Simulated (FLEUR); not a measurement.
# Magnetic state of RbMnF3 from several starts, part 2 of 3

Aim: find out whether RbMnF3 carries moments, and which collinear order costs least.

FLEUR MaX-R8.1; PBE with U = 4 eV on Mn d; all-electron FLAPW, Dirac cores, scalar-relativistic bands.

So far, largest spin moment in the muffin-tin sphere (μB): step 2 (start 1: ferro +) 4.74.

### Step 3. Order 2, typed as antiferro q=(0,0,1/2) +-

An opposed order shows whether neighbours prefer unlike signs.

The cell is doubled to 10 atoms to hold this order. The mesh is halved along the doubled vector, so that both cells sample the same points. The k list default-1 (kpts.xml, not shown) is a Γ-centred 6×6×3 mesh.

Contents of inp.xml:

```
<?xml version="1.0" encoding="UTF-8" standalone="no"?>
<fleurInput fleurInputVersion="0.39">
   <comment>
      RbMnF3
   </comment>
   <calculationSetup>
      <cutoffs Kmax="4.26" Gmax="12.8" GmaxXC="12.8" numbands="0"/>
      <scfLoop itmax="120" minDistance="0.0001" maxIterBroyd="15" imix="Anderson" alpha="0.05" precondParam="0.0" spinf="2.0" sdNocoIR="T"/>
      <coreElectrons ctail="T" frcor="F" kcrel="0" coretail_lmax="0"/>
      <xcFunctional name="pbe" relativisticCorrections="F"/>
      <magnetism jspins="2"/>
      <soc l_soc="F" theta="0.0" phi="0.0" spav="F"/>
      <expertModes spex="0" secvar="F"/>
      <geometryOptimization l_f="F" forcealpha="1.0" forcemix="BFGS" epsdisp="0.00001" epsforce="0.00001"/>
      <ldaU l_linMix="F" mixParam="0.05" spinf="1.0"/>
   </calculationSetup>
   <cell>
      <bzIntegration valenceElectrons="90.0" mode="hist" fermiSmearingEnergy="0.00183747">
         <kPointListSelection listName="default-1"/>
         <xi:include xmlns:xi="http://www.w3.org/2001/XInclude" href="kpts.xml"> </xi:include>
      </bzIntegration>
      <xi:include xmlns:xi="http://www.w3.org/2001/XInclude" href="sym.xml"> </xi:include>
      <bulkLattice scale="1.0">
         <bravaisMatrix>
            <row-1>    7.9982131745996679     0.0000000000000000     0.0000000000000000</row-1>
            <row-2>    0.0000000000000000     7.9982131745996679     0.0000000000000000</row-2>
            <row-3>    0.0000000000000000     0.0000000000000000    15.9964263491993357</row-3>
         </bravaisMatrix>
      </bulkLattice>
   </cell>
   <atomSpecies>
      <species name="Rubidium (Rb)" element="Rb" atomicNumber="37">
         <mtSphere radius="2.8" gridPoints="925" logIncrement="0.014"/>
         <atomicCutoffs lmax="10" lnonsphr="8"/>
         <electronConfig flipSpins="F">
            <coreConfig>(1s1/2) (2s1/2) (2p1/2) (2p3/2) (3s1/2) (3p1/2) (3p3/2) (3d3/2) (3d5/2)</coreConfig>
            <valenceConfig>(4s1/2) (4p1/2) (4p3/2) (5s1/2)</valenceConfig>
            <stateOccupation state="(5s1/2)" spinUp="0.500000" spinDown="0.500000"/>
         </electronConfig>
         <energyParameters s="5" p="5" d="4" f="4"/>
         <lo type="SCLO" l="0" n="4" eDeriv="0"/>
         <lo type="SCLO" l="1" n="4" eDeriv="0"/>
      </species>
      <species name="Manganese 4.501" element="Mn" atomicNumber="25">
         <mtSphere radius="2.49" gridPoints="823" logIncrement="0.015"/>
         <atomicCutoffs lmax="10" lnonsphr="8"/>
         <electronConfig flipSpins="F">
            <coreConfig>(1s1/2) (2s1/2) (2p1/2) (2p3/2)</coreConfig>
            <valenceConfig>(3s1/2) (3p1/2) (3p3/2) (4s1/2) (3d3/2) (3d5/2)</valenceConfig>
            <stateOccupation state="(3d3/2)" spinUp="1.7505" spinDown="0.2495"/>
            <stateOccupation state="(3d5/2)" spinUp="3.0" spinDown="0.0"/>
         </electronConfig>
         <energyParameters s="4" p="4" d="3" f="4"/>
         <ldaU l="2" U="4.0" J="0.0" l_amf="F"/>
         <lo type="SCLO" l="0" n="3" eDeriv="0"/>
         <lo type="SCLO" l="1" n="3" eDeriv="0"/>
      </species>
      <species name="Manganese -4.501" element="Mn" atomicNumber="25">
         <mtSphere radius="2.49" gridPoints="823" logIncrement="0.015"/>
         <atomicCutoffs lmax="10" lnonsphr="8"/>
         <electronConfig flipSpins="F">
            <coreConfig>(1s1/2) (2s1/2) (2p1/2) (2p3/2)</coreConfig>
            <valenceConfig>(3s1/2) (3p1/2) (3p3/2) (4s1/2) (3d3/2) (3d5/2)</valenceConfig>
            <stateOccupation state="(3d3/2)" spinUp="0.2495" spinDown="1.7505"/>
            <stateOccupation state="(3d5/2)" spinUp="0.0" spinDown="3.0"/>
         </electronConfig>
         <energyParameters s="4" p="4" d="3" f="4"/>
         <ldaU l="2" U="4.0" J="0.0" l_amf="F"/>
         <lo type="SCLO" l="0" n="3" eDeriv="0"/>
         <lo type="SCLO" l="1" n="3" eDeriv="0"/>
      </species>
      <species name="Fluorine (F)" element="F" atomicNumber="9">
         <mtSphere radius="1.41" gridPoints="467" logIncrement="0.023"/>
         <atomicCutoffs lmax="6" lnonsphr="4"/>
         <electronConfig flipSpins="F">
            <coreConfig>(1s1/2)</coreConfig>
            <valenceConfig>(2s1/2) (2p1/2) (2p3/2)</valenceConfig>
            <stateOccupation state="(2p1/2)" spinUp="0.833333" spinDown="0.833333"/>
            <stateOccupation state="(2p3/2)" spinUp="1.666667" spinDown="1.666667"/>
         </electronConfig>
         <energyParameters s="2" p="2" d="3" f="4"/>
      </species>
   </atomSpecies>
   <atomGroups>
      <atomGroup species="Rubidium (Rb)">
         <relPos label="                   1">.0000000000 .0000000000 -1.000/4.000</relPos>
         <relPos label="                   2">.0000000000 .0000000000 1.000/4.000</relPos>
         <force calculate="T" relaxXYZ="TTT"/>
      </atomGroup>
      <atomGroup species="Manganese 4.501">
         <relPos label="                   3">1.000/2.000 1.000/2.000 .0000000000</relPos>
         <force calculate="T" relaxXYZ="TTT"/>
      </atomGroup>
      <atomGroup species="Manganese -4.501">
         <relPos label="                   4">1.000/2.000 1.000/2.000 1.000/2.000</relPos>
         <force calculate="T" relaxXYZ="TTT"/>
      </atomGroup>
      <atomGroup species="Fluorine (F)">
         <relPos label="                   5">1.000/2.000 .0000000000 .0000000000</relPos>
         <relPos label="                   9">.0000000000 1.000/2.000 .0000000000</relPos>
         <force calculate="T" relaxXYZ="TTT"/>
      </atomGroup>
      <atomGroup species="Fluorine (F)">
         <relPos label="                   6">1.000/2.000 .0000000000 1.000/2.000</relPos>
         <relPos label="                  10">.0000000000 1.000/2.000 1.000/2.000</relPos>
         <force calculate="T" relaxXYZ="TTT"/>
      </atomGroup>
      <atomGroup species="Fluorine (F)">
         <relPos label="                   7">1.000/2.000 1.000/2.000 -1.000/4.000</relPos>
         <relPos label="                   8">1.000/2.000 1.000/2.000 1.000/4.000</relPos>
         <force calculate="T" relaxXYZ="TTT"/>
      </atomGroup>
   </atomGroups>
   <output dos="F" band="F" slice="F">
      <bandDOS minEnergy="-.5*Htr" maxEnergy="0.5*Htr" sigma="0.015" storeEVData="T"/>
      <plotting iplot="0" polar="F">
         <plot TwoD="T" vec1="  1.0  0.0  0.0" vec2="  0.0  1.0  0.0" vec3="  0.0  0.0  1.0" zero="  0.0  0.0  0.0" file="plot"/>
      </plotting>
      <moessbauerParams electricFieldGradient="F" isomerShift="F" coreHyperfine="F" valenceHyperfine="F"/>
   </output>
</fleurInput>
```

Contents of crystal.txt:

```
RbMnF3
&input film=F cartesian=F /
4.23247214000  0.00000000000  0.00000000000
0.00000000000  4.23247214000  0.00000000000
0.00000000000  0.00000000000  8.46494428000
1.8897261246
1.0 1.0 1.0

10
37 0.00000000000  0.00000000000  0.00000000000
37 0.00000000000  0.00000000000  0.50000000000
25 0.50000000000  0.50000000000  0.25000000000 : 4.501
25 0.50000000000  0.50000000000  0.75000000000 : -4.501
9 0.50000000000  0.00000000000  0.25000000000
9 0.50000000000  0.00000000000  0.75000000000
9 0.50000000000  0.50000000000  0.00000000000
9 0.50000000000  0.50000000000  0.50000000000
9 0.00000000000  0.50000000000  0.25000000000
9 0.00000000000  0.50000000000  0.75000000000

&kpt div1=6 div2=6 div3=3 gamma=T /
```

Started as:

```console
OMP_NUM_THREADS=1 inpgen -f crystal.txt > inpgen.log  # inp.xml is then edited as shown
OMP_NUM_THREADS=1 mpirun -n 4 fleur_MPI > fleur.log
```

Log:

```text
[banner, memory and clock lines left out]
Welcome to FLEUR        (www.flapw.de)
      MaX-Release 8.1          (www.max-centre.eu)

 ========== k-point set info ==========
 Selected k-point list: default-1
 k-point list type: mesh
 6 x 6 x 3
 Number of k points: 20

 ------------Calculation Setup---------------------------
 Number of PE/node        :            4
 Number of OMP-threads    :            1
 k-points in parallel     :            4
 pe's per k-point         :            1
 No of k-point loops      :            5
 Eigenvalue solver        :       lapack
 Number of basis functions:         1433
 Approximate size of matrices (H+S) per k-point:         0.031 GB
 no density matrix found ... skipping LDA+U
 Reset of history
 Iteration:     1   Distance:      13.14653822 me/bohr^3
 Iteration:     2   Distance:      11.77963247 me/bohr^3
 Iteration:     3   Distance:      10.34170556 me/bohr^3
 Iteration:     4   Distance:       5.71548212 me/bohr^3
 Iteration:     5   Distance:       4.03398420 me/bohr^3
 Iteration:     6   Distance:       1.41582763 me/bohr^3
 Iteration:     7   Distance:       0.44272097 me/bohr^3
 Iteration:     8   Distance:       0.55025163 me/bohr^3
 Iteration:     9   Distance:       0.13020043 me/bohr^3
 Iteration:    10   Distance:       0.05716899 me/bohr^3
 Iteration:    11   Distance:       0.01983941 me/bohr^3
 Iteration:    12   Distance:       0.01278675 me/bohr^3
 Iteration:    13   Distance:       0.00785454 me/bohr^3
 Iteration:    14   Distance:       0.00169848 me/bohr^3
 Iteration:    15   Distance:       0.00209770 me/bohr^3
 Iteration:    16   Distance:       0.00058477 me/bohr^3
 Iteration:    17   Distance:       0.00054874 me/bohr^3
 Iteration:    18   Distance:       0.00019875 me/bohr^3
 Iteration:    19   Distance:       0.00005415 me/bohr^3

 ********************************************************************
 Run finished successfully
 Stop message:
   all done
 ********************************************************************

--- out.xml (last complete iteration) ---
<iteration numberForCurrentRun="   19" overallNumber="   19">
         [... left out ...]
         <bandgap value="3.3208038392" units="eV"/>
         <sumValenceSingleParticleEnergies value="-39.1593436066" units="Htr"/>
         <FermiEnergy value="0.1921846557" units="Htr"/>
         <valenceDensity>
            <mtCharges spin="1">
               <mtCharge atomType="1" total="3.8334949" s="0.9913258" p="2.8089515" d="0.0258674" f="0.0054183"/>
               <mtCharge atomType="2" total="9.2397079" s="1.1241179" p="3.1539389" d="4.8942980" f="0.0439412"/>
               <mtCharge atomType="3" total="4.5163287" s="1.0986885" p="3.1319737" d="0.2183374" f="0.0433488"/>
               <mtCharge atomType="4" total="2.8664241" s="0.8133210" p="2.0511258" d="0.0016796" f="0.0002453"/>
               <mtCharge atomType="5" total="2.8247117" s="0.8086050" p="2.0157972" d="0.0002348" f="0.0000589"/>
               <mtCharge atomType="6" total="2.8454489" s="0.8111156" p="2.0331641" d="0.0009859" f="0.0001489"/>
            </mtCharges>
            <mtCharges spin="2">
               <mtCharge atomType="1" total="3.8334949" s="0.9913258" p="2.8089515" d="0.0258674" f="0.0054183"/>
               <mtCharge atomType="2" total="4.5163287" s="1.0986884" p="3.1319737" d="0.2183373" f="0.0433488"/>
               <mtCharge atomType="3" total="9.2397079" s="1.1241179" p="3.1539390" d="4.8942980" f="0.0439412"/>
               <mtCharge atomType="4" total="2.8247117" s="0.8086050" p="2.0157973" d="0.0002348" f="0.0000589"/>
               <mtCharge atomType="5" total="2.8664241" s="0.8133210" p="2.0511258" d="0.0016796" f="0.0002453"/>
               <mtCharge atomType="6" total="2.8454489" s="0.8111156" p="2.0331641" d="0.0009859" f="0.0001489"/>
            </mtCharges>
            <spinDependentCharge spin="1" total="45.0000000" interstitial="6.5038042" mtSpheres="38.4961958"/>
            <spinDependentCharge spin="2" total="45.0000000" interstitial="6.5038042" mtSpheres="38.4961958"/>
            <totalCharge value="90.0000000000"/>
         </valenceDensity>
         [... left out ...]
         <magneticMomentsInMTSpheres units="muBohr">
            <globalMagMoment atomType="1" vec="0.00000   0.00000   0.00000"/>
            <localMagMoment atomType="1" vec="0.00000   0.00000   0.00000"/>
            <globalMagMoment atomType="2" vec="0.00000   0.00000   4.72338"/>
            <localMagMoment atomType="2" vec="0.00000   0.00000   4.72338"/>
            <globalMagMoment atomType="3" vec="0.00000   0.00000  -4.72338"/>
            <localMagMoment atomType="3" vec="0.00000   0.00000  -4.72338"/>
            <globalMagMoment atomType="4" vec="0.00000   0.00000   0.04171"/>
            <localMagMoment atomType="4" vec="0.00000   0.00000   0.04171"/>
            <globalMagMoment atomType="5" vec="0.00000   0.00000  -0.04171"/>
            <localMagMoment atomType="5" vec="0.00000   0.00000  -0.04171"/>
            <globalMagMoment atomType="6" vec="0.00000   0.00000   0.00000"/>
            <localMagMoment atomType="6" vec="0.00000   0.00000   0.00000"/>
         </magneticMomentsInMTSpheres>
         [... left out ...]
         <totalEnergy value="    -8879.9036682005" units="Htr">
            <sumOfEigenvalues value="    -5131.6325293909">
               <coreElectrons value="-5092.4731857843"/>
               <valenceElectrons value="-39.1593436066"/>
            </sumOfEigenvalues>
            <densityCoulombPotentialIntegral value="-13729.4072499763"/>
            <densityEffectivePotentialIntegral value="-14208.7634344454"/>
            <chargeDenXCDenIntegral value="-369.2173304427"/>
            <FockExchangeEnergyValence value="0.0000000000"/>
            <FockExchangeEnergyCore value="0.0000000000"/>
         [... left out ...]
            <dftUCorrection value="-0.7066655162"/>
            <tkbTimesEntropy value="0.0000000000"/>
            <freeEnergy value="-8879.9036682005"/>
            <extrapolationTo0K value="-8879.9036682005"/>
         </totalEnergy>
         [... left out ...]
         <ldaUDensityMatrixConvergence>
            <distance spin="1" distance="0.000000"/>
            <distance spin="2" distance="0.000000"/>
         </ldaUDensityMatrixConvergence>
         <densityConvergence units="me/bohr^3">
            <chargeDensity spin="1" distance="0.0000351832"/>
            <chargeDensity spin="2" distance="0.0000351813"/>
            <overallChargeDensity distance="0.0000541534"/>
            <spinDensity distance="0.0000449285"/>
         </densityConvergence>
      </iteration>
```

Elapsed: 4.2 min, on 4 MPI ranks of Intel Xeon Platinum 8259CL at 2.50GHz (Skylake/Cascade Lake), shared host; peak memory 0.76 GiB; 17 min of CPU time.

Spin moment in the muffin-tin sphere by atom:

```
atom  spin moment in the muffin-tin sphere (μB)
 Rb1                                       0.00
 Rb2                                       0.00
 Mn3                                       4.72
 Mn4                                      -4.72
  F5                                       0.04
  F6                                      -0.04
  F7                                       0.00
  F8                                       0.00
  F9                                       0.04
 F10                                      -0.04
```

Numbers from this step:

| Item | Value |
| --- | --- |
| free energy | -241634.4885 eV |
| program's band gap on this mesh (in a metal only a level spacing) | 3.321 eV |
| magnetization | 0 μB |
| final state | antiferromagnetic |

It lies 9.02 meV a seeded atom under the first start, and its largest moment is 4.72 μB against 4.74 μB.

### Step 4. Start 3: antiferro q=(0,1/2,1/2) +-

Another pattern of signs weighs the neighbour shells otherwise.

The cell is doubled to 10 atoms to hold this order. The mesh is halved along the doubled vector, so that both cells sample the same points. The k list default-1 (kpts.xml, not shown) is a Γ-centred 6×3×6 mesh.

Changes to inp.xml since step 3:

```diff
@@ -25,4 +25,4 @@
             <row-1>    7.9982131745996679     0.0000000000000000     0.0000000000000000</row-1>
-            <row-2>    0.0000000000000000     7.9982131745996679     0.0000000000000000</row-2>
-            <row-3>    0.0000000000000000     0.0000000000000000    15.9964263491993357</row-3>
+            <row-2>    0.0000000000000000    15.9964263491993357     0.0000000000000000</row-2>
+            <row-3>    0.0000000000000000     7.9982131745996679     7.9982131745996679</row-3>
          </bravaisMatrix>
@@ -85,4 +85,4 @@
       <atomGroup species="Rubidium (Rb)">
-         <relPos label="                   1">.0000000000 .0000000000 -1.000/4.000</relPos>
-         <relPos label="                   2">.0000000000 .0000000000 1.000/4.000</relPos>
+         <relPos label="                   1">.0000000000 .0000000000 .0000000000</relPos>
+         <relPos label="                   2">.0000000000 1.000/2.000 .0000000000</relPos>
          <force calculate="T" relaxXYZ="TTT"/>
@@ -90,3 +90,3 @@
       <atomGroup species="Manganese 4.501">
-         <relPos label="                   3">1.000/2.000 1.000/2.000 .0000000000</relPos>
+         <relPos label="                   3">1.000/2.000 .0000000000 1.000/2.000</relPos>
          <force calculate="T" relaxXYZ="TTT"/>
@@ -98,4 +98,4 @@
       <atomGroup species="Fluorine (F)">
-         <relPos label="                   5">1.000/2.000 .0000000000 .0000000000</relPos>
-         <relPos label="                   9">.0000000000 1.000/2.000 .0000000000</relPos>
+         <relPos label="                   5">1.000/2.000 -1.000/4.000 1.000/2.000</relPos>
+         <relPos label="                   6">1.000/2.000 1.000/4.000 1.000/2.000</relPos>
          <force calculate="T" relaxXYZ="TTT"/>
@@ -103,4 +103,4 @@
       <atomGroup species="Fluorine (F)">
-         <relPos label="                   6">1.000/2.000 .0000000000 1.000/2.000</relPos>
-         <relPos label="                  10">.0000000000 1.000/2.000 1.000/2.000</relPos>
+         <relPos label="                   7">1.000/2.000 1.000/4.000 .0000000000</relPos>
+         <relPos label="                   8">1.000/2.000 -1.000/4.000 .0000000000</relPos>
          <force calculate="T" relaxXYZ="TTT"/>
@@ -108,4 +108,7 @@
       <atomGroup species="Fluorine (F)">
-         <relPos label="                   7">1.000/2.000 1.000/2.000 -1.000/4.000</relPos>
-         <relPos label="                   8">1.000/2.000 1.000/2.000 1.000/4.000</relPos>
+         <relPos label="                   9">.0000000000 .0000000000 1.000/2.000</relPos>
+         <force calculate="T" relaxXYZ="TTT"/>
+      </atomGroup>
+      <atomGroup species="Fluorine (F)">
+         <relPos label="                  10">.0000000000 1.000/2.000 1.000/2.000</relPos>
          <force calculate="T" relaxXYZ="TTT"/>
```

Contents of crystal.txt:

```
RbMnF3
&input film=F cartesian=F /
4.23247214000  0.00000000000  0.00000000000
0.00000000000  8.46494428000  0.00000000000
0.00000000000  4.23247214000  4.23247214000
1.8897261246
1.0 1.0 1.0

10
37 0.00000000000  0.00000000000  0.00000000000
37 0.00000000000  0.50000000000  0.00000000000
25 0.50000000000  0.00000000000  0.50000000000 : 4.501
25 0.50000000000  0.50000000000  0.50000000000 : -4.501
9 0.50000000000  0.75000000000  0.50000000000
9 0.50000000000  0.25000000000  0.50000000000
9 0.50000000000  0.25000000000  0.00000000000
9 0.50000000000  0.75000000000  0.00000000000
9 0.00000000000  0.00000000000  0.50000000000
9 0.00000000000  0.50000000000  0.50000000000

&kpt div1=6 div2=3 div3=6 gamma=T /
```

Log:

```text
[banner, memory and clock lines left out]
Welcome to FLEUR        (www.flapw.de)
      MaX-Release 8.1          (www.max-centre.eu)

 ========== k-point set info ==========
 Selected k-point list: default-1
 k-point list type: mesh
 6 x 3 x 6
 Number of k points: 32

 [... set-up left out ...]
 no density matrix found ... skipping LDA+U
 Reset of history
 Iteration:     1   Distance:      13.12053036 me/bohr^3
 Iteration:     2   Distance:      11.77499596 me/bohr^3
 Iteration:     3   Distance:      10.33816032 me/bohr^3
 Iteration:     4   Distance:       5.72073531 me/bohr^3
[...]
[... left out ...]
            <freeEnergy value="-8879.9042717590"/>
            <extrapolationTo0K value="-8879.9042717590"/>
         </totalEnergy>
         [... left out ...]
         <ldaUDensityMatrixConvergence>
            <distance spin="1" distance="0.000001"/>
            <distance spin="2" distance="0.000001"/>
         </ldaUDensityMatrixConvergence>
         <densityConvergence units="me/bohr^3">
            <chargeDensity spin="1" distance="0.0000286984"/>
            <chargeDensity spin="2" distance="0.0000286984"/>
            <overallChargeDensity distance="0.0000417309"/>
            <spinDensity distance="0.0000394072"/>
         </densityConvergence>
      </iteration>
```

It took 6.9 min on 4 MPI ranks; peak memory 0.91 GiB; 27 min of CPU time.

Spin moment in the muffin-tin sphere by atom:

| atom | spin moment in the muffin-tin sphere (μB) |
| --- | --- |
| Rb1 | 0.00 |
| Rb2 | 0.00 |
| Mn3 | 4.71 |
| Mn4 | -4.71 |
| F5 | 0.00 |
| F6 | 0.00 |
| F7 | 0.00 |
| F8 | 0.00 |
| F9 | 0.04 |
| F10 | -0.04 |

Numbers from this step:

```yaml
free_energy: -241634.5050 eV
program_s_band_gap_on_this_mesh_in_a_metal_only_a_level_spacing: 3.785 eV
magnetization: 0 μB
final_state: antiferromagnetic
```

It lies 17.2 meV a seeded atom under the first start, and its largest moment is 4.71 μB against 4.74 μB.

[end of part 2 of 3]

[Logs and program files are shortened in this print: banners, set-up blocks, solver, clock and traceback lines can be left out without a mark of their own.]

[Logs are printed without paths, hosts, clocks, repeated set-up lines and the standing remarks that a program may print on its own settings, such as how far it seeks lower states.]

[Hosts, paths, dates, database ids (printed as entryN), source tags and the programs' standing remarks are cut or masked in the printed files.]

[Where a cell is said to come from a database of computed structures, the database is the Materials Project.]
